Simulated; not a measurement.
# Magnetic state of Gd (Gadolinium) from several starts, part 2 of 2

Aim: find out whether Gd (Gadolinium) carries moments, and which collinear order costs least.

Plane-wave spin-polarised DFT; first run at PBEsol with U = 3.6 eV on Gd f; each input names its own settings.

So far, largest site moment (μB): step 2 (start 1: ferro ++) 7.43; step 3 (antiferromagnetic, start moments [7.0, -7.0] μB, initial order …) 7.35.

In doubt: couplings from runs with rigid moments are approximate, which bears on exchange couplings and what follows from them.

**4. Start 3: antiferro q=(0,0,1/2) +−+−**

Level of this step: PBEsol with U = 3.6 eV on Gd f; plane-wave spin-polarised DFT, collinear, default PAW files, self-consistent single point.

Wavevectors q are in fractions of the reciprocal vectors of the first cell as typed.

This order needs a doubled cell of 4 atoms.

input.yaml reads:

```yaml
crystal:
  lattice:
    - [3.636, 0.0, 0.0]
    - [-1.818, 3.1488683682, 0.0]
    - [0.0, 0.0, 11.5652]
  atoms:
    - { symbol: Gd, position: [0.3333333333, 0.6666666667, 0.125], spin: 7.0 }
    - { symbol: Gd, position: [0.3333333333, 0.6666666667, 0.625], spin: -7.0 }
    - { symbol: Gd, position: [0.6666666667, 0.3333333333, 0.375], spin: 7.0 }
    - { symbol: Gd, position: [0.6666666667, 0.3333333333, 0.875], spin: -7.0 }
magnetization:
  spin_polarized: true
kpoints:
  mp_grid: { grid: [14, 14, 4] }
hamiltonian:
  xc: pbesol
  hubbard: { sites: [{ species: Gd, l: f, u_eff: 3.6 }] }
scf:
  occupations: { method: fermi_dirac, width: 0.15 }
  lower_state_search: "off"
checkpoint:
  write: ground.run
  compress: false
  write_wavefunctions: false
  write_every: 100000
```

Started as:

```bash
$ dft run input.yaml --threads 2 --pin off --max-ram 5120MiB --backend cpu --events-out ev --progress --plain --runs-dir out
```

Numbers of over 12 decimals in the logs are rounded to 6 here.

Log:

```text
[...]
Crystal: 4 atoms, lattice volume = 132.413 Å³
Basis set: ecut = 420 eV, 2547 PW (Γ)
Bands: 60, of which v1, the nominal top of the filled ones, is band 36 counted from 1 (35 counted from 0)
Symmetry: 12 space group operations
[...]
k-points: 88 of 784
[...]
Starting moments: Σ|m| = 28 μB on 4 of 4 sites
[...]
k-point 1 ↑: bands = [... 32 lower, 9.4461, 10.2071, 12.7629, 13.1167, 13.2887, 13.2887, 13.3993, 13.4905, ... 21 higher]
  k-point 2 ↑: bands = [... 32 lower, 9.6295, 10.2210, 12.8413, 13.0644, 13.2832, 13.2832, 13.3599, 13.4937, ... 21 higher]
  k-point 87 ↓: bands = [... 32 lower, 11.4171, 11.6319, 11.6388, 11.7011, 11.8133, 12.1577, 12.9686, 12.9778, ... 21 higher]
Occupation matrices written to <dir>
[key lines of the parts left out:]
SCF converged after 16 iterations (14 of them on 60 bands)
Magnetization: 0.0000 μB (36.0000 up, 36.0000 down)
Free energy (F): -36911.685836 eV
Fermi energy:    12.159003 eV
```

It took 46 s on 2 threads of Arm Neoverse V2, shared host; peak memory 1.2 GiB.

Site moment by atom:

```
atom  site moment (μB)
 Gd1              7.41
 Gd2             -7.41
 Gd3              7.41
 Gd4             -7.41
```

The run ends antiferromagnetic, with moments up to 7.41 μB, 6.15 meV an atom above the first run in free energy.

**5. Start 4: antiferro q=(0,1/2,1/2) +−+−**

This order needs a doubled cell of 4 atoms.

This run holds the same structure in another cell (b 3.636 → 7.272 Å, c 11.565 → 6.831 Å, α 90.0 → 57.8°, β 90.0 → 105.4°).

input.yaml, the sections that differ from step 4:

```yaml
crystal:
  lattice:
    - [3.636, 0.0, 0.0]
    - [-3.636, 6.2977367364, 0.0]
    - [-1.818, 3.1488683682, 5.7826]
  atoms:
    - { symbol: Gd, position: [0.3333333333, 0.2083333333, 0.25], spin: 7.0 }
    - { symbol: Gd, position: [0.3333333333, 0.7083333333, 0.25], spin: -7.0 }
    - { symbol: Gd, position: [0.6666666667, 0.7916666666, 0.75], spin: 7.0 }
    - { symbol: Gd, position: [0.6666666667, 0.2916666666, 0.75], spin: -7.0 }
kpoints:
  mp_grid: { grid: [16, 8, 16] }
# magnetization, hamiltonian, scf, checkpoint: as in step 4
```

Log:

```text
Gd: projections on atomic orbitals take those of the free atom [Kr 4d10] 4f7 5s2 5p6 5d1 6s2, of charge +0.00 (hamiltonian.pseudopotentials.projection_atoms); the dataset's partial waves leave at most 2.5e-4 of an orbital's norm unspanned inside its sphere
band count auto-derived: 61, from the close of a first SCF at 60 (N_el = 72.0; filled up to band 36; 60 by the electrons, moments and atoms)
Engine: dft, aarch64-unknown-linux-gnu
Pseudopotentials: kind: paw
Pseudopotential: Gd, paw, valence charge 18, recommended cutoff 420 eV (normal), Gd.paw
[...]
SCF iter  15: F=—  HF=-36911.638549 eV  |F-HF|=—  |Δ(HF+E_count)|=   7.49e-6  Δρ=3.66e-5 (↑3.66e-5 ↓3.66e-5)  dr2=9.16e-7  dr2_m=1.50e-6  M=0.000 μB ∫|m|=29.946 μB  β_m=0.80  ethr=7.23e-9  ⟨swp⟩=4.9  Hψ=91319  notcnv=0
SCF iter  16: F=—  HF=-36911.638554 eV  |F-HF|=—  |Δ(HF+E_count)|=   5.57e-6  Δρ=1.72e-5 (↑1.72e-5 ↓1.72e-5)  dr2=2.48e-7  dr2_m=3.28e-7  M=0.000 μB ∫|m|=29.943 μB  β_m=0.90  ethr=1.27e-9  ⟨swp⟩=6.3  Hψ=84722  notcnv=0
Error: SIGTERM received: cancelled by the caller after 16 completed SCF iterations
```

Run time: 4.7 min. Hardware: 2 threads; peak memory 4.7 GiB.

Residual by cycle:

cycle, log10 residual and a bar from the least value:
```
        1        0.7 ##############################
        2        0.3 ############################
        4       -1.1 #######################
        5       -1.5 #####################
        6       -1.8 ####################
        8       -3.8 ############
        9       -3.3 #############
       11       -3.8 ############
       12       -4.5 #########
       13       -5.3 #####
       15       -6.0 ##
       16       -6.6
```

The run was cut off at its time limit.

After 16 cycles the residual stands at 2.5e-7.

The program's message: “Error: SIGTERM received: cancelled by the caller after 16 completed SCF iterations”

**6. Order 5, typed as antiferro q=(0,1/2,0) +−+−**

A self-consistent run from these starting moments shows which magnetic state they lead to.

The cell is doubled to 4 atoms to hold this order.

This run holds the same structure in another cell (b 3.636 → 7.272 Å, c 11.565 → 5.783 Å).

input.yaml, the sections that differ from step 5:

```yaml
crystal:
  lattice:
    - [3.636, 0.0, 0.0]
    - [-3.636, 6.2977367364, 0.0]
    - [0.0, 0.0, 5.7826]
  atoms:
    - { symbol: Gd, position: [0.3333333333, 0.3333333334, 0.25], spin: 7.0 }
    - { symbol: Gd, position: [0.3333333333, 0.8333333333, 0.25], spin: -7.0 }
    - { symbol: Gd, position: [0.6666666667, 0.1666666666, 0.75], spin: 7.0 }
    - { symbol: Gd, position: [0.6666666667, 0.6666666666, 0.75], spin: -7.0 }
kpoints:
  mp_grid: { grid: [14, 7, 8] }
# magnetization, hamiltonian, scf, checkpoint: as in step 5
```

Log:

```text
[...]
Crystal: 4 atoms, lattice volume = 132.413 Å³
Basis set: ecut = 420 eV, 2599 PW (Γ)
Bands: 60, of which v1, the nominal top of the filled ones, is band 36 counted from 1 (35 counted from 0)
Symmetry: 8 space group operations
[...]
k-points: 160 of 784
[...]
Starting moments: Σ|m| = 28 μB on 4 of 4 sites
[...]
k-point 1 ↑: bands = [... 32 lower, 10.3162, 10.7957, 11.4071, 12.2051, 13.2151, 13.4550, 13.6109, 13.7807, ... 21 higher]
  k-point 2 ↑: bands = [... 32 lower, 10.1667, 10.7616, 11.8699, 11.8707, 13.0142, 13.3488, 13.5042, 13.7571, ... 21 higher]
  k-point 159 ↓: bands = [... 32 lower, 11.1457, 11.1457, 12.1412, 12.1412, 12.4528, 12.4528, 12.7040, 12.7040, ... 21 higher]
Occupation matrices written to <dir>
[key lines of the parts left out:]
SCF converged after 15 iterations (13 of them on 60 bands)
Magnetization: 0.0000 μB (36.0000 up, 36.0000 down)
Free energy (F): -36911.654042 eV
Fermi energy:    12.114308 eV
```

Wall time 2.7 min (2 threads); peak memory 2.1 GiB.

The run ends antiferromagnetic, with moments up to 7.36 μB, 14.1 meV an atom above the first run in free energy.

**7. Run 6 (antiferro q=(0,1/2,0) +−−+)**

This order needs a doubled cell of 4 atoms.

input.yaml, the sections that differ from step 6:

```yaml
crystal:
  lattice:
    - [3.636, 0.0, 0.0]
    - [-3.636, 6.2977367364, 0.0]
    - [0.0, 0.0, 5.7826]
  atoms:
    - { symbol: Gd, position: [0.3333333333, 0.3333333334, 0.25], spin: 7.0 }
    - { symbol: Gd, position: [0.3333333333, 0.8333333333, 0.25], spin: -7.0 }
    - { symbol: Gd, position: [0.6666666667, 0.1666666666, 0.75], spin: -7.0 }
    - { symbol: Gd, position: [0.6666666667, 0.6666666666, 0.75], spin: 7.0 }
# magnetization, kpoints, hamiltonian, scf, checkpoint: as in step 6
```

Log:

```text
[...]
Crystal: 4 atoms, lattice volume = 132.413 Å³
Basis set: ecut = 420 eV, 2599 PW (Γ)
Bands: 60, of which v1, the nominal top of the filled ones, is band 36 counted from 1 (35 counted from 0)
Symmetry: 8 space group operations
[...]
k-points: 160 of 784
[...]
Starting moments: Σ|m| = 28 μB on 4 of 4 sites
[...]
k-point 1 ↑: bands = [... 32 lower, 10.3193, 10.7304, 11.3672, 12.1997, 13.3379, 13.5876, 13.6086, 13.6393, ... 21 higher]
  k-point 2 ↑: bands = [... 32 lower, 10.1870, 10.7264, 11.8082, 11.8665, 13.0234, 13.5611, 13.5686, 13.6583, ... 21 higher]
  k-point 159 ↓: bands = [... 32 lower, 10.9146, 10.9146, 12.2152, 12.2152, 12.3197, 12.3197, 12.7127, 12.7127, ... 21 higher]
Occupation matrices written to <dir>
[key lines of the parts left out:]
SCF converged after 14 iterations (12 of them on 60 bands)
Magnetization: 0.0000 μB (36.0000 up, 36.0000 down)
Free energy (F): -36911.604888 eV
Fermi energy:    12.105657 eV
```

Run time: 2.6 min. Hardware: 2 threads; peak memory 2.1 GiB.

The run ends antiferromagnetic, with moments up to 7.28 μB, 26.4 meV an atom above the first run in free energy.

**8. Ranking**

Lowest of the starts tried; no proof of the ground state. Ranking, by row:

```
               typed order        final state  order kept  energy over the lowest (meV an atom)  energy (meV a magnetic atom)  largest moment (μB)  net moment (μB a cell)  atoms
                  ferro ++      ferromagnetic         yes                                     0                             0                7.431                   15.42      2
antiferro q=(0,0,1/2) +-+-  antiferromagnetic         yes                                 6.151                         6.151                7.408                       0      4
              antiferro +-  antiferromagnetic         yes                                 12.99                         12.99                7.346                       0      2
antiferro q=(0,1/2,0) +-+-  antiferromagnetic         yes                                  14.1                          14.1                 7.36                       0      4
antiferro q=(0,1/2,0) +--+  antiferromagnetic         yes                                 26.39                         26.39                7.284                       0      4
```

**9. Check by the couplings**

Couplings from a run on the lowest state (rigid moments), the nearest shells, then any above a tenth of the largest J:

```
 pair  distance (Å)  mean J (meV)  range within the shell (meV)
Gd–Gd          3.57          3.12                             0
Gd–Gd          3.64          3.74                             0
Gd–Gd          5.10        -0.431                             0
Gd–Gd          5.78        -0.327                             0
Gd–Gd          6.26         0.150                             0
Gd–Gd          6.30         0.232                             0
Gd–Gd          6.83       -0.0532                             0
Gd–Gd          7.27       -0.0261                             0
```

With E = −Σ J e·e over ordered pairs, summed pair by pair out to 11.48 Å, the orders cost (meV a magnetic atom):

```
               typed order  self-consistent  from the couplings
                  ferro ++              0.0                 0.0
antiferro q=(0,0,1/2) +-+-              6.2                21.6
              antiferro +-             13.0                41.9
antiferro q=(0,1/2,0) +-+-             14.1                42.4
antiferro q=(0,1/2,0) +--+             26.4                65.0
```

**10. Results**

```yaml
lowest_state_found: ferromagnetic (typed ferro ++)
largest_site_moment_in_that_state: 7.43 μB
net_moment_a_cell_in_that_state: 15.4 μB
next_state: antiferromagnetic, 6.15 meV a magnetic atom higher
```

What this shows: Of the runs that finished, the ferromagnetic state from the start «ferro ++» lies lowest, with moments up to 7.43 μB, 6.2 meV a magnetic atom below the next, an antiferromagnetic state. The moments on Gd change by no more than 2 % between the orders, so they keep their size. The couplings rank the orders as the self-consistent runs do, but miss their sizes by more than the largest. Not in the ranking, since the run did not finish: «antiferro q=(0,1/2,1/2) +−+−». These are free energies at a smearing of 0.15 eV; extrapolated to zero width the step to the next state is 14.2 meV a magnetic atom.

To bear in mind: Only free energies at a smearing of 0.15 eV are compared; with states at the Fermi level the differences shift at zero width. Only 5 distinct end states were reached, which is no proof of the ground state: further patterns and wavevectors are not in the ranking. The cell is a database entry; whether it is the phase that this substance takes at low temperature was not checked, so the results belong to this structure alone. The program's own search for lower states was off in the run that this rests on. The 4f shell is half filled, so it carries no orbital moment to first order.

[Logs and program files are shortened in this print: banners, set-up blocks, solver, clock and traceback lines can be left out without a mark of their own.]

[Logs are printed without paths, hosts, clocks, repeated set-up lines and the standing remarks that a program may print on its own settings, such as how far it seeks lower states.]

[Hosts, paths, dates, database ids (printed as entryN), source tags and the programs' standing remarks are cut or masked in the printed files.]

[Where a cell is said to come from a database of computed structures, the database is the Materials Project.]
